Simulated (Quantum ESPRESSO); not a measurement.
# Cr2CuO4: which magnetic order is lowest, part 3 of 3

Does Cr2CuO4 prefer parallel or opposed moments?

Quantum ESPRESSO 7.5; PBE with U = 3.5 eV on Cr d and U = 6 eV on Cu d (ortho-atomic projectors); plane waves with GBRV 1.5 PBE potentials, no spin-orbit coupling.

So far, absolute magnetization (μB): step 2 (run 1 (ferro ++++++)) 14.3; step 3 (run 2, typed as antiferro +−+−+−) 14.1; step 4 (start 3: antiferro ++−−+−) 14.2; step 5 (start 4: ferri ++++−−) 14.2.

**6. Run 5 (ferri +++−+−)**

Input file pw.in:

```
&CONTROL
  calculation = 'scf'
  prefix = 'pwscf'
  outdir = './tmp'
  pseudo_dir = './pseudo'
  disk_io = 'nowf'
/
&SYSTEM
  ibrav = 0
  celldm(1) = 8
  nat = 14
  ntyp = 5
  ecutwfc = 40
  ecutrho = 280
  nbnd = 93
  occupations = 'smearing'
  smearing = 'fd'
  degauss = 0.00734986
  nspin = 2
  starting_magnetization(1) = 0.2143
  starting_magnetization(2) = -0.2143
  starting_magnetization(3) = 0.0526
  starting_magnetization(4) = -0.0526
  starting_magnetization(5) = 0
/
&ELECTRONS
  conv_thr = 2.8d-08
  electron_maxstep = 150
  mixing_beta = 0.3
/
ATOMIC_SPECIES
Cr1    51.9961 cr_pbe_v1.5.uspp.F.UPF
Cr2    51.9961 cr_pbe_v1.5.uspp.F.UPF
Cu1    63.5460 cu_pbe_v1.2.uspp.F.UPF
Cu2    63.5460 cu_pbe_v1.2.uspp.F.UPF
O      15.9990 o_pbe_v1.2.uspp.F.UPF
CELL_PARAMETERS alat
  -0.7120369929707    0.7120369929707    0.9189147604641
   0.7120369929707   -0.7120369929707    0.9189147604641
   0.7120369929707    0.7120369929707   -0.9189147604641
ATOMIC_POSITIONS crystal
Cr1     0.8750000000    0.1250000000    0.7500000000
Cr1     0.8750000000    0.6250000000    0.7500000000
Cr1     0.3750000000    0.1250000000    0.2500000000
Cr2     0.8750000000    0.1250000000    0.2500000000
Cu1     0.5000000000    0.5000000000    0.0000000000
Cu2     0.2500000000    0.7500000000    0.5000000000
O       0.6636700000    0.3787400000    0.2849300000
O       0.1287400000    0.3438100000    0.2150700000
O       0.0938100000    0.3787400000    0.7150700000
O       0.1287400000    0.9136700000    0.7849300000
O       0.0863300000    0.8712600000    0.2150700000
O       0.6212600000    0.3363300000    0.7150700000
O       0.6561900000    0.8712600000    0.7849300000
O       0.6212600000    0.9061900000    0.2849300000
K_POINTS automatic
6 6 6 0 0 0
HUBBARD {ortho-atomic}
U Cr1-3d 3.5000
U Cr2-3d 3.5000
U Cu1-3d 6.0000
U Cu2-3d 6.0000
```

The run is started by

```console
$ OMP_NUM_THREADS=1 mpirun -n 8 pw.x -nk 8 -in pw.in > pw.out
```

The program printed:

```text
     [... lines left out ...]
Program PWSCF v.7.5 starts
     [... lines left out ...]
     number of atoms/cell      =           14
     [... lines left out ...]
     number of electrons       =       142.00
     number of Kohn-Sham states=           93
     kinetic-energy cutoff     =      40.0000  Ry
     charge density cutoff     =     280.0000  Ry
     scf convergence threshold =      2.8E-08
     [... lines left out ...]
      2 Sym. Ops. (no inversion) found
     [... lines left out ...]
     number of k points=    68  Fermi-Dirac smearing, width (Ry)=  0.0073
     [... lines left out ...]
     iteration # 22     ecut=    40.00 Ry     beta= 0.30
     [... lines left out ...]
     Magnetic moment per site  (integrated on atomic sphere of radius R)
     atom   1 (R=0.193)  charge= 10.9079  magn=  2.4671
     atom   2 (R=0.193)  charge= 10.9097  magn=  2.4715
     atom   3 (R=0.193)  charge= 10.9079  magn=  2.4671
     atom   4 (R=0.193)  charge= 10.9029  magn= -2.4313
     atom   5 (R=0.191)  charge= 16.4044  magn=  0.7609
     atom   6 (R=0.191)  charge= 16.4240  magn= -0.7144
     atom   7 (R=0.191)  charge=  5.4652  magn=  0.0321
     atom   8 (R=0.191)  charge=  5.4626  magn= -0.0513
     atom   9 (R=0.191)  charge=  5.4652  magn=  0.0321
     atom  10 (R=0.191)  charge=  5.4621  magn= -0.0637
     atom  11 (R=0.191)  charge=  5.4640  magn= -0.0471
     atom  12 (R=0.191)  charge=  5.4659  magn=  0.0132
     atom  13 (R=0.191)  charge=  5.4640  magn= -0.0471
     atom  14 (R=0.191)  charge=  5.4653  magn=  0.0302
     [... lines left out ...]
     Tr[ns(  1)] (up, down, total) =   3.57184  0.57755  4.14938
     [... lines left out ...]
     Tr[ns(  2)] (up, down, total) =   3.57401  0.57367  4.14768
     [... lines left out ...]
     Tr[ns(  3)] (up, down, total) =   3.57184  0.57755  4.14938
     [... lines left out ...]
     Tr[ns(  4)] (up, down, total) =   0.59679  3.55219  4.14897
     [... lines left out ...]
     Tr[ns(  5)] (up, down, total) =   4.94635  4.17768  9.12403
     [... lines left out ...]
     Tr[ns(  6)] (up, down, total) =   4.21867  4.94316  9.16183
     [... lines left out ...]
     the Fermi energy is    11.4058 ev
!    total energy              =   -1767.64300427 Ry
     estimated scf accuracy    <       0.00000001 Ry
     smearing contrib. (-TS)   =      -0.00015452 Ry
     [... lines left out ...]
     total magnetization       =     6.00 Bohr mag/cell
     absolute magnetization    =    14.18 Bohr mag/cell
     convergence has been achieved in  22 iterations
```

The job ended after 13 min (8 MPI ranks of Arm Neoverse N1, shared host; peak memory 2.4 GiB; 1.7 h of CPU time).

Numbers from this step:

| Quantity | Value |
| --- | --- |
| smearing term TS | 0.002102 eV |
| magnetization | 5.998 μB |
| absolute magnetization | 14.18 μB |
| final state | ferrimagnetic |
| largest moment | 2.472 μB |

**7. Ranking**

An order is kept where moments of 0.15 μB or more survive with the typed signs; meshes match where a doubled cell samples the same k points as the first cell.

Ferrimagnetic means that a moment over 0.15 μB on a transition or rare-earth metal, induced ones included, opposes the net moment. Orders:

| start | final state | typed order kept | energy over the lowest (meV a seeded atom) | largest site moment (μB) | net moment (μB a cell of the first run) | mesh matched | CPU time (s) |
| --- | --- | --- | --- | --- | --- | --- | --- |
| ferro ++++++ | ferromagnetic | yes | 63.57 | 2.499 | 13.99 | yes | 1975 |
| antiferro +-+-+- | antiferromagnetic | yes | 0 | 2.448 | 0 | yes | 3542 |
| antiferro ++--+- | antiferromagnetic | yes | 20.89 | 2.452 | 0 | yes | 5137 |
| ferri ++++-- | ferrimagnetic | yes | 3.172 | 2.473 | 10 | yes | 1850 |
| ferri +++-+- | ferrimagnetic | yes | 18.56 | 2.472 | 5.998 | yes | 6215 |

**8. Occupations of the corrected shells in the lowest state**

Occupations of the Hubbard shells:

| block | type | shell | spin | electrons | occupation numbers |
| --- | --- | --- | --- | --- | --- |
| 1 | Cr1 | 3d | up | 3.561 | 0.295 0.312 0.980 0.985 0.989 |
| 1 | Cr1 | 3d | down | 0.5888 | 0.055 0.059 0.060 0.206 0.209 |
| 2 | Cr2 | 3d | up | 0.5888 | 0.055 0.059 0.060 0.206 0.209 |
| 2 | Cr2 | 3d | down | 3.561 | 0.295 0.312 0.980 0.985 0.989 |
| 3 | Cr1 | 3d | up | 3.561 | 0.295 0.312 0.980 0.985 0.989 |
| 3 | Cr1 | 3d | down | 0.5888 | 0.055 0.059 0.060 0.206 0.209 |
| 4 | Cr2 | 3d | up | 0.5888 | 0.055 0.059 0.060 0.206 0.209 |
| 4 | Cr2 | 3d | down | 3.561 | 0.295 0.312 0.980 0.985 0.989 |
| 5 | Cu1 | 3d | up | 4.944 | 0.986 0.987 0.989 0.990 0.992 |
| 5 | Cu1 | 3d | down | 4.204 | 0.260 0.983 0.984 0.987 0.990 |
| 6 | Cu2 | 3d | up | 4.204 | 0.260 0.983 0.984 0.987 0.990 |
| 6 | Cu2 | 3d | down | 4.944 | 0.986 0.987 0.989 0.990 0.992 |

**9. Results**

| Item | Value |
| --- | --- |
| lowest state found | antiferromagnetic (from antiferro +-+-+-) |
| largest site moment | 2.45 μB |
| next state with moments | ferrimagnetic, 3.17 meV a seeded atom higher |

What this shows: Only these 5 starts were compared; other wavevectors, canted and longer-period orders were not. Energies are free energies at an electronic temperature of 1160 K, which lowers moments and differences where the moments are itinerant.

[Logs and program files are shortened in this print: banners, set-up blocks, solver, clock and traceback lines can be left out without a mark of their own.]

[Logs are printed without paths, hosts, clocks, repeated set-up lines and the standing remarks that a program may print on its own settings, such as how far it seeks lower states.]

[Hosts, paths, dates, database ids (printed as entryN), source tags and the programs' standing remarks are cut or masked in the printed files.]

[Where a cell is said to come from a database of computed structures, the database is the Materials Project.]
